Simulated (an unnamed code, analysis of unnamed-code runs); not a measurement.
## The hydrogen interstitial H_i (bond centre, by O) in Ga2O3 (R-3c) at charge +1

Wanted: the geometry of H_i (bond centre, by O) at charge +1 in Ga2O3 (R-3c), and the states that it brings. We take a cell of 80 host atoms with 1 H put in.

Method: plane-wave PAW DFT, PBE; relaxation and single points of a defect supercell at fixed charge in a uniform background, in the unnamed code.

### 1. The structure

The cell holds 81 atoms: 32 Ga, 48 O and 1 H. Cell: a = 10.798 Å, b = 10.798 Å, c = 10.798 Å, α = 55.9°, β = 55.9°, γ = 55.9°. It derives from Ga2O3 (space group R-3c). Nearest the centre at fractional (0.526, 0.352, 0.451): H81 at 0.00 Å, Ga1 at 0.98 Å, O48 at 0.98 Å, O15 at 2.25 Å, O47 at 2.32 Å, O29 at 2.37 Å, O20 at 2.37 Å, Ga53 at 2.39 Å. The cell carries charge +1.

As a file:

```xyz
81
Lattice="5.0580 2.9202 9.0826 -5.0580 2.9202 9.0826 0.0000 -5.8404 9.0826" Properties=species:S:1:pos:R:3 pbc="T T T"
Ga    0.0000    0.0000   11.6599
Ga    0.0000    0.0000    8.7760
Ga    0.0000    0.0000    1.9640
Ga    0.0000    0.0000    4.8480
O     0.7665    1.5925    5.6766
O     0.9959   -1.4601    5.6766
O    -1.7624   -0.1324    5.6766
O    -0.7665   -1.5925    7.9473
O     1.7624    0.1324    7.9473
O    -0.9959    1.4601    7.9473
Ga    0.0000   -2.9202   16.2012
Ga    0.0000   -2.9202   13.3173
Ga    0.0000   -2.9202    6.5053
Ga    0.0000   -2.9202    9.3893
O     0.7665   -1.3277   10.2179
O     0.9959   -4.3803   10.2179
O    -1.7624   -3.0526   10.2179
O    -0.7665   -4.5127   12.4886
O     1.7624   -2.7878   12.4886
O    -0.9959   -1.4601   12.4886
Ga   -2.5290    1.4601   16.2012
Ga   -2.5290    1.4601   13.3173
Ga   -2.5290    1.4601    6.5053
Ga   -2.5290    1.4601    9.3893
O    -1.7624    3.0526   10.2179
O    -1.5331    0.0000   10.2179
O    -4.2914    1.3277   10.2179
O    -3.2955   -0.1324   12.4886
O    -0.7665    1.5925   12.4886
O    -3.5249    2.9202   12.4886
Ga   -2.5290   -1.4601   20.7425
Ga   -2.5290   -1.4601   17.8586
Ga   -2.5290   -1.4601   11.0466
Ga   -2.5290   -1.4601   13.9306
O    -1.7624    0.1324   14.7593
O    -1.5331   -2.9202   14.7593
O    -4.2914   -1.5925   14.7593
O    -3.2955   -3.0526   17.0299
O    -0.7665   -1.3277   17.0299
O    -3.5249    0.0000   17.0299
Ga    2.5290    1.4601   16.2012
Ga    2.5290    1.4601   13.3173
Ga    2.5290    1.4601    6.5053
Ga    2.5290    1.4601    9.3893
O     3.2955    3.0526   10.2179
O     3.5249    0.0000   10.2179
O     0.7665    1.3277   10.2179
O     1.7624   -0.1324   12.4886
O     4.2914    1.5925   12.4886
O     1.5331    2.9202   12.4886
Ga    2.5290   -1.4601   20.7425
Ga    2.5290   -1.4601   17.8586
Ga    2.5290   -1.4601   11.0466
Ga    2.5290   -1.4601   13.9306
O     3.2955    0.1324   14.7593
O     3.5249   -2.9202   14.7593
O     0.7665   -1.5925   14.7593
O     1.7624   -3.0526   17.0299
O     4.2914   -1.3277   17.0299
O     1.5331    0.0000   17.0299
Ga    0.0000    2.9202   20.7425
Ga    0.0000    2.9202   17.8586
Ga    0.0000    2.9202   11.0466
Ga    0.0000    2.9202   13.9306
O     0.7665    4.5127   14.7593
O     0.9959    1.4601   14.7593
O    -1.7624    2.7878   14.7593
O    -0.7665    1.3277   17.0299
O     1.7624    3.0526   17.0299
O    -0.9959    4.3803   17.0299
Ga    0.0000    0.0000   25.2838
Ga    0.0000    0.0000   22.3999
Ga    0.0000    0.0000   15.5879
Ga    0.0000    0.0000   18.4719
O     0.7665    1.5925   19.3006
O     0.9959   -1.4601   19.3006
O    -1.7624   -0.1324   19.3006
O    -0.7665   -1.5925   21.5712
O     1.7624    0.1324   21.5712
O    -0.9959    1.4601   21.5712
H     0.8811   -0.0661   12.0725
```

Screening for the image-charge correction: ε∞ = (4.48, 4.48, 4.34), ε0 = (13.08, 13.08, 18.82), from a response run on this crystal (DFPT, PBEsol) at that run's own cell.

The cell's shortest repeat is 10.1 Å.

### 2. Relaxing the atoms, PBE

Each atom starts 0.05 Å or so off its site in a random direction. Forces are taken at the zone centre alone. The cell holds 1 electron fewer than the neutral one, with a uniform background that keeps it neutral on the whole.

qp1.relax_smeared/input.yaml reads:

```yaml
crystal:
  lattice:
    - [2.52897545, 1.46010467, 4.54130801]
    - [-2.52897545, 1.46010467, 4.54130801]
    - [0.0, -2.92020929, 4.54130802]
  atoms:
    - { symbol: Ga, position: [0.85584135, 0.85584135, 0.85584135] }
    - { symbol: Ga, position: [0.64415865, 0.64415865, 0.64415865] }
    - { symbol: Ga, position: [0.14415865, 0.14415865, 0.14415865] }
    - { symbol: Ga, position: [0.35584135, 0.35584135, 0.35584135] }
    - { symbol: O, position: [0.75, 0.44690031, 0.05309969] }
    - { symbol: O, position: [0.44690031, 0.05309969, 0.75] }
    - { symbol: O, position: [0.05309969, 0.75, 0.44690031] }
    - { symbol: O, position: [0.25, 0.55309969, 0.94690031] }
    - { symbol: O, position: [0.94690031, 0.25, 0.55309969] }
    - { symbol: O, position: [0.55309969, 0.94690031, 0.25] }
  supercell: [2, 2, 2]
  defects:
    - { interstitial: { symbol: H, position: [0.526396, 0.352188, 0.450605] } }
total_charge: 1
basis:
  ecutwfc: 420
  xc_grid: 2
hamiltonian:
  xc: pbe
  pseudopotentials: { kind: paw, paw: { folder: soft_1 } }
kpoints:
  mp_grid: { grid: [1, 1, 1] }
scf:
  occupations: { method: fermi_dirac, width: 0.01 }
  max_iter: 80
output:
  forces: true
  charged_corrections:
    epsilon: [4.48, 4.48, 4.34]
    static_epsilon: [13.08, 13.08, 18.82]
relax:
  f_tol: 0.01
  max_steps: 80
  random_displacement: { amplitude: 0.05, seed: 1952 }
checkpoint:
  write: "../qp1.relax_smeared.run"
  compress: false
  write_wavefunctions: true
  write_every: 100000
```

Started as:

```bash
dft run input.yaml --threads 4 --pin off --max-ram 11304MiB --backend cpu --events-out ev --progress --plain --runs-dir out
```

Numbers of over 12 decimals in the logs are rounded to 6 here.

The log of the run:

```text
[... repeated set-up lines and file paths are left out, and long positions are rounded to six places ...]
Engine: dft, aarch64-unknown-linux-gnu
Pseudopotentials: kind: paw
Pseudopotential: Ga, paw, valence charge 13, recommended cutoff 420 eV (normal), soft_1/Ga.paw
Pseudopotential: O, paw, valence charge 6, recommended cutoff 420 eV (normal), soft_1/O.paw
Pseudopotential: H, paw, valence charge 1, recommended cutoff 420 eV (normal), soft_1/H.paw
Functional definition: PBE
  parameter kappa = 0.804
  parameter beta = 0.066725
  exchange = pbe_x(kappa = kappa, mu = beta*pi^2/3)
  correlation = pbe_c(beta = beta)
Crystal: 81 atoms, lattice volume = 804.916 Å³
Basis set: ecut = 420 eV, 15679 PW (Γ), exchange–correlation on 150×150×150 points (8 copies of the dense FFT grid, shifted against one another)
Bands: 433, of which v1, the nominal top of the filled ones, is band 352 counted from 1 (351 counted from 0)
Symmetry: 1 space group operations
k-points: 1
Non-local potential: Ga, projectors of the file, l = 0: 2, l = 1: 2, l = 2: 3, l = 3: 1
Non-local potential: O, projectors of the file, l = 0: 2, l = 1: 2, l = 2: 1
Non-local potential: H, projectors of the file, l = 0: 2, l = 1: 1
PAW form: soft (Blöchl's): semilocal exchange-correlation on the pseudo side does not see the compensation charge
PAW one-centre angular grid: Ga, 590 points (default); XC on 64 Gauss nodes
PAW one-centre angular grid: O, 110 points (default); XC on 64 Gauss nodes
PAW one-centre angular grid: H, 110 points (default); XC on 64 Gauss nodes
Initial density: superposition of atomic densities (chi_scale 0.1, normalization cell, long waves kept (reshape's long-wave potential 0.08 eV rms))
Initial wavefunctions: pseudopotential atomic-orbital guess
Functional: x = pbe(κ = 0.804, μ = 0.219515), c = pbe(β = 0.066725)
SCF iter   1: F=—  HF=-148354.885728 eV  |F-HF|=—  |Δ(HF+E_count)|=         —  Δρ=1.29e-1  dr2=5.92e1  ethr=3.10e-3  ⟨swp⟩=6.0  Hψ=1599  notcnv=0  defer=2
preconditioner: auto → Resta (q_TF=auto, 2.668 Å⁻¹)  ε∞=4.4  [insulator: Δε(μ)=2.621 eV  Ē_g=18.927 eV  σ=0.010 eV  W_gap=1.00  n_scr=276 (ndim 8)  ℏωp=34.7 eV  f_vac=0.000  D(μ)=0.00/eV (n_scr^D=0)  ε∞_Penn≈4.4]
SCF iter   2: F=—  HF=-148339.811296 eV  |F-HF|=—  |Δ(HF+E_count)|=    1.51e1  Δρ=5.96e-2  dr2=1.43e1  ethr=3.10e-3  ⟨swp⟩=2.0  Hψ=806  notcnv=0  defer=77
SCF iter   3: F=—  HF=-148334.935228 eV  |F-HF|=—  |Δ(HF+E_count)|=    4.88e0  Δρ=1.76e-2  dr2=1.49e0  ethr=2.03e-3  ⟨swp⟩=3.0  Hψ=664  notcnv=0  defer=77
SCF iter   4: F=—  HF=-148333.878765 eV  |F-HF|=—  |Δ(HF+E_count)|=    1.06e0  Δρ=4.74e-3  dr2=1.45e-1  ethr=2.12e-4  ⟨swp⟩=2.0  Hψ=840  notcnv=0  defer=77
SCF iter   5: F=—  HF=-148334.019467 eV  |F-HF|=—  |Δ(HF+E_count)|=   1.41e-1  Δρ=1.21e-3  dr2=1.19e-2  ethr=2.06e-5  ⟨swp⟩=3.0  Hψ=714  notcnv=0  defer=77
SCF iter   6: F=—  HF=-148334.026147 eV  |F-HF|=—  |Δ(HF+E_count)|=   6.68e-3  Δρ=3.75e-4  dr2=1.00e-3  ethr=1.69e-6  ⟨swp⟩=3.0  Hψ=1020  notcnv=0  defer=77
SCF iter   7: F=—  HF=-148334.027289 eV  |F-HF|=—  |Δ(HF+E_count)|=   1.14e-3  Δρ=2.36e-4  dr2=3.35e-4  ethr=1.43e-7  ⟨swp⟩=3.0  Hψ=948  notcnv=0  defer=77
SCF iter   8: F=—  HF=-148334.027187 eV  |F-HF|=—  |Δ(HF+E_count)|=   1.02e-4  Δρ=5.22e-5  dr2=2.57e-5  ethr=4.76e-8  ⟨swp⟩=3.0  Hψ=871  notcnv=0  defer=77
SCF iter   9: F=-148334.027213 eV  HF=-148334.027213 eV  |F-HF|=8.27e-7  |Δ(HF+E_count)|=   2.56e-5  Δρ=1.24e-5  dr2=1.22e-6  ethr=3.55e-10  ⟨swp⟩=3.0  Hψ=1684  notcnv=0
SCF 1 converged in 9 iterations: F = -148334.027213 eV  dr2 = 1.22e-6
  greatest PAW one-centre occupation: 0.998 electrons in one spin orbital (limit 2), on the Ga atom at site 60 (counted from 0), in its partial waves of l = 2
relax step   1: F+E_penalty+E_count = -148334.02721339 eV  Δ(F+E_penalty+E_count) = +0.000e0 eV  max|allowed force component| = 2.835e1 eV/Å  Δτ_max = 0.0000 Å  (9 SCF iters, dr2 threshold 2.50e-6 eV, accepted)
[... the SCF cycles and remarks between the steps are left out from here to the last step ...]
relax step   2: F+E_penalty+E_count = -148339.50674262 eV  Δ(F+E_penalty+E_count) = -5.480e0 eV  max|allowed force component| = 1.243e1 eV/Å  Δτ_max = 0.1184 Å  (7 SCF iters, dr2 threshold 1.00e-4 eV, accepted)
relax step   3: F+E_penalty+E_count = -148341.31379390 eV  Δ(F+E_penalty+E_count) = -1.807e0 eV  max|allowed force component| = 8.275e0 eV/Å  Δτ_max = 0.2000 Å  (7 SCF iters, dr2 threshold 1.00e-4 eV, accepted)
relax step   4: F+E_penalty+E_count = -148342.37056000 eV  Δ(F+E_penalty+E_count) = -1.057e0 eV  max|allowed force component| = 3.336e0 eV/Å  Δτ_max = 0.2000 Å  (6 SCF iters, dr2 threshold 1.00e-4 eV, accepted)
relax step   5: F+E_penalty+E_count = -148342.99005236 eV  Δ(F+E_penalty+E_count) = -6.195e-1 eV  max|allowed force component| = 1.023e0 eV/Å  Δτ_max = 0.1653 Å  (6 SCF iters, dr2 threshold 1.00e-4 eV, accepted)
relax step   6: F+E_penalty+E_count = -148343.18718347 eV  Δ(F+E_penalty+E_count) = -1.971e-1 eV  max|allowed force component| = 1.016e0 eV/Å  Δτ_max = 0.2000 Å  (5 SCF iters, dr2 threshold 9.85e-5 eV, accepted)
relax step   7: F+E_penalty+E_count = -148343.33492141 eV  Δ(F+E_penalty+E_count) = -1.477e-1 eV  max|allowed force component| = 9.766e-1 eV/Å  Δτ_max = 0.1955 Å  (5 SCF iters, dr2 threshold 9.72e-5 eV, accepted)
relax step   8: F+E_penalty+E_count = -148343.57221766 eV  Δ(F+E_penalty+E_count) = -2.373e-1 eV  max|allowed force component| = 8.103e-1 eV/Å  Δτ_max = 0.2000 Å  (6 SCF iters, dr2 threshold 1.00e-4 eV, accepted)
relax step   9: F+E_penalty+E_count = -148343.77915273 eV  Δ(F+E_penalty+E_count) = -2.069e-1 eV  max|allowed force component| = 8.876e-1 eV/Å  Δτ_max = 0.2000 Å  (6 SCF iters, dr2 threshold 1.00e-4 eV, accepted)
relax step  10: F+E_penalty+E_count = -148343.94616439 eV  Δ(F+E_penalty+E_count) = -1.670e-1 eV  max|allowed force component| = 1.123e0 eV/Å  Δτ_max = 0.1948 Å  (5 SCF iters, dr2 threshold 1.00e-4 eV, accepted)
relax step  11: F+E_penalty+E_count = -148344.07074578 eV  Δ(F+E_penalty+E_count) = -1.246e-1 eV  max|allowed force component| = 8.563e-1 eV/Å  Δτ_max = 0.2000 Å  (6 SCF iters, dr2 threshold 1.00e-4 eV, accepted)
relax step  12: F+E_penalty+E_count = -148344.09053354 eV  Δ(F+E_penalty+E_count) = -1.979e-2 eV  max|allowed force component| = 2.241e-1 eV/Å  Δτ_max = 0.0458 Å  (5 SCF iters, dr2 threshold 1.00e-4 eV, accepted)
relax step  13: F+E_penalty+E_count = -148344.09650989 eV  Δ(F+E_penalty+E_count) = -5.976e-3 eV  max|allowed force component| = 1.146e-1 eV/Å  Δτ_max = 0.0973 Å  (6 SCF iters, dr2 threshold 3.44e-6 eV, accepted)
relax step  14: F+E_penalty+E_count = -148344.09834997 eV  Δ(F+E_penalty+E_count) = -1.840e-3 eV  max|allowed force component| = 2.505e-1 eV/Å  Δτ_max = 0.0593 Å  (7 SCF iters, dr2 threshold 8.99e-7 eV, accepted)
relax step  15: F+E_penalty+E_count = -148344.10132788 eV  Δ(F+E_penalty+E_count) = -2.978e-3 eV  max|allowed force component| = 3.554e-2 eV/Å  Δτ_max = 0.0141 Å  (4 SCF iters, dr2 threshold 1.64e-5 eV, accepted)
relax step  16: F+E_penalty+E_count = -148344.10143740 eV  Δ(F+E_penalty+E_count) = -1.095e-4 eV  max|allowed force component| = 2.217e-2 eV/Å  Δτ_max = 0.0206 Å  (7 SCF iters, accepted)
SCF iter   1: F=—  HF=-148344.101343 eV  |F-HF|=—  |Δ(HF+E_count)|=         —  Δρ=3.36e-4  dr2=3.06e-4  ethr=2.64e-7  ⟨swp⟩=4.0  Hψ=1059  notcnv=0  defer=77
SCF iter   2: F=—  HF=-148344.101271 eV  |F-HF|=—  |Δ(HF+E_count)|=   7.12e-5  Δρ=1.67e-4  dr2=7.51e-5  ethr=4.35e-8  ⟨swp⟩=2.0  Hψ=506  notcnv=0  defer=77
SCF iter   3: F=—  HF=-148344.101555 eV  |F-HF|=—  |Δ(HF+E_count)|=   2.83e-4  Δρ=2.39e-5  dr2=3.97e-6  ethr=1.07e-8  ⟨swp⟩=3.0  Hψ=646  notcnv=0  defer=77
SCF iter   4: F=—  HF=-148344.101555 eV  |F-HF|=—  |Δ(HF+E_count)|=   4.43e-7  Δρ=1.38e-5  dr2=1.17e-6  ethr=5.64e-10  ⟨swp⟩=2.0  Hψ=708  notcnv=0  defer=77
SCF iter   5: F=-148344.101555 eV  HF=-148344.101555 eV  |F-HF|=1.66e-8  |Δ(HF+E_count)|=   6.58e-8  Δρ=2.96e-6  dr2=6.23e-8  ethr=1.42e-11  ⟨swp⟩=3.0  Hψ=1492  notcnv=0
SCF 17 converged in 5 iterations: F = -148344.101555 eV  dr2 = 6.23e-8
relax step  17: F+E_penalty+E_count = -148344.10155497 eV  Δ(F+E_penalty+E_count) = -1.176e-4 eV  max|allowed force component| = 1.877e-3 eV/Å  Δτ_max = 0.0059 Å  (5 SCF iters, accepted)
NSCF: frozen V_eff on 1 k-points
the band table was solved once a step of the walk had ended and its energy, with any forces and stress, was formed, with the checks that follow a solve (1507 applications of the Hamiltonian). They found nothing against the state; [...]
SCF converged after 5 iterations
Free energy (F): -148344.101555 eV
Harris-Foulkes:  -148344.101555 eV  (|F-HF|=1.66e-8)
Internal energy: -148344.101555 eV  (E = F + TS)
E sigma→0 (E₀):  -148344.101555 eV
Fermi energy:    9.730642 eV
--- Per-component energies (eV) ---
  E_band       = -326.973177
  E_kinetic    = 11690.429772
  E_local      = -52387.333714  (includes V_loc(G=0)·N_el)
  E_nonlocal   = -249.240778
  E_hartree    = 31217.660583
  E_xc         = -5407.388890
  E_vxc        = -6119.716408  (∫ρ·V_xc dr)
  E_paw        = -71881.057617  (= ΣΔE_a)
  E_vpaw       = -15696.466640  (= ΣTr[D̂ρ^β])
  E_aug_tail   = 0.029172  (compensation charges beyond the density's cutoff)
  E_ewald      = -61327.200083
  E_smearing   = -0.000000  (= −TS)
  E_closure    = 0.000000  (closes the sum)
  E_deformation_potential = 17.927546  (in the stress; not in F)
  Σ components = -148344.101555   (vs F -148344.101555, Δ=0.00e0)
--- Forces (eV/Å), atoms counted from 1 ---
  atom   1  Ga    -0.00015054     0.00037946     0.00016507
  atom   2  Ga     0.00009027    -0.00080896     0.00067119
  [... 12 atoms left out ...]
  atom  15  O     -0.00086161     0.00064774     0.00027865
  [... 4 atoms left out ...]
  atom  20  O      0.00019106    -0.00078953     0.00079631
  [... 8 atoms left out ...]
  atom  29  O     -0.00039613    -0.00017073     0.00051319
  [... 12 atoms left out ...]
  atom  42  Ga    -0.00084255     0.00010981    -0.00107852
  [... 4 atoms left out ...]
  atom  47  O     -0.00003485     0.00033758     0.00048094
  atom  48  O     -0.00040085     0.00040790     0.00065722
  [... 4 atoms left out ...]
  atom  53  Ga    -0.00049690     0.00028040     0.00135495
  atom  54  Ga     0.00127023    -0.00162052    -0.00025052
  [... 26 atoms left out ...]
  atom  81  H     -0.00068506     0.00048162    -0.00166956
  max |Σ_I F_I| component: 9.02e-5 eV/Å
--- Charged-cell corrections in eV (Makov–Payne, q = +1.000 e, ε = [13.080, 13.080, 18.820]) ---
  F (periodic)     = -148344.101555  (uncorrected; the corrections below are reported, never added to it)
  E_corr1          = +0.151250  (monopole, q²α_M/2ε̄L, of the cell on which ε is isotropic)
  F Makov-Payne    = -148343.950305  (F + E_corr1; no measured alignment; for a localised charge, not one spread in a band: unchecked)
  no potential alignment in this run, which stands beside a crystal: run the host's input off dft write-host-input, and read the two finished runs by dft place-levels (neither reads a slab, a wire or a sheet, whose cell leaves a vacuum)
--- Band table (eV) ---
  k-point 0: bands = ["-10.7451", "-9.9908", "-9.3417", "-9.2835", [... 425 left out ...] "20.2150", "20.2392", "20.2751", "20.3517"]
--- Relaxed structure (17 steps of the walk, 17 accepted, 0 SCFs on fresh bases) ---
  F+E_penalty+E_count = -148344.10155497 eV   max|allowed force component| = 1.877e-3 eV/Å
  atoms:
    - { symbol: Ga, position: [0.411618, 0.436907, 0.416807] }
    - { symbol: Ga, position: [0.318888, 0.319187, 0.319231] }
    [... 12 atoms left out ...]
    - { symbol: O, position: [0.374309, 0.223457, 0.525256] }
    [... 4 atoms left out ...]
    - { symbol: O, position: [0.276798, 0.473092, 0.620797] }
    [... 8 atoms left out ...]
    - { symbol: O, position: [0.469921, 0.627004, 0.273887] }
    [... 12 atoms left out ...]
    - { symbol: Ga, position: [0.832482, 0.325861, 0.312976] }
    [... 4 atoms left out ...]
    - { symbol: O, position: [0.522654, 0.377088, 0.220003] }
    - { symbol: O, position: [0.616849, 0.303100, 0.460784] }
    [... 4 atoms left out ...]
    - { symbol: Ga, position: [0.564815, 0.066644, 0.579248] }
    - { symbol: Ga, position: [0.690292, 0.160720, 0.692045] }
    [... 26 atoms left out ...]
    - { symbol: H, position: [0.576937, 0.364276, 0.527071] }
```

Elapsed: 2.8 min, on 4 threads of Arm Neoverse V2, shared host; peak memory 1.4 GiB.

The steps of the relaxation:

| step | energy less that of the first step (eV) | largest force component (eV/Å) |
| --- | --- | --- |
| 1 | 0.0000 | 28.3459 |
| 2 | -5.4795 | 12.4312 |
| 3 | -7.2866 | 8.2754 |
| 4 | -8.3433 | 3.3357 |
| 5 | -8.9628 | 1.0232 |
| 6 | -9.1600 | 1.0162 |
| 7 | -9.3077 | 0.9766 |
| 8 | -9.5450 | 0.8103 |
| 9 | -9.7519 | 0.8876 |
| 10 | -9.9190 | 1.1234 |
| 11 | -10.0435 | 0.8563 |
| 12 | -10.0633 | 0.2241 |
| 13 | -10.0693 | 0.1146 |
| 14 | -10.0711 | 0.2505 |
| 15 | -10.0741 | 0.0355 |
| 16 | -10.0742 | 0.0222 |
| 17 | -10.0743 | 0.0019 |

The atoms that moved most (Å, from the sites as typed, ahead of the random displacement, the mean shift of all atoms taken out):

| atom | dx | dy | dz | length |
| --- | --- | --- | --- | --- |
| H81 | 0.193 | -0.262 | 1.263 | 1.304 |
| O48 | -0.177 | 0.129 | 0.051 | 0.225 |
| Ga1 | -0.129 | 0.045 | -0.168 | 0.217 |
| Ga54 | 0.148 | -0.095 | 0.084 | 0.195 |
| O57 | 0.061 | 0.101 | -0.124 | 0.172 |
| Ga42 | 0.032 | 0.096 | 0.046 | 0.111 |
| Ga53 | -0.010 | -0.077 | -0.051 | 0.093 |
| O46 | -0.065 | -0.014 | 0.064 | 0.092 |

The largest force component ends at 0.0019 eV/Å, within the tolerance of 0.01 eV/Å. The energy fell by 10.07 eV, counted from the randomly displaced start.

Neighbours of H81 at the end:

| atom | distance (Å) |
| --- | --- |
| O48 | 1.000 |
| O57 | 1.762 |
| Ga54 | 2.130 |
| Ga1 | 2.233 |
| O66 | 2.309 |
| Ga42 | 2.401 |
| O20 | 2.508 |
| Ga73 | 2.544 |

[end of part 1 of 2]

[Logs are printed without paths, hosts, clocks, repeated set-up lines and the standing remarks that a program may print on its own settings, such as how far it seeks lower states.]

[Hosts, paths, dates, database ids (printed as entryN), source tags and the programs' standing remarks are cut or masked in the printed files.]

[A defect's name tells the site on which it was built; relaxed atoms can leave that site.]

[For some hosts the program warned that the k-mesh of the response run may be too coarse for force constants and the static dielectric constant; such warnings are not shown here.]
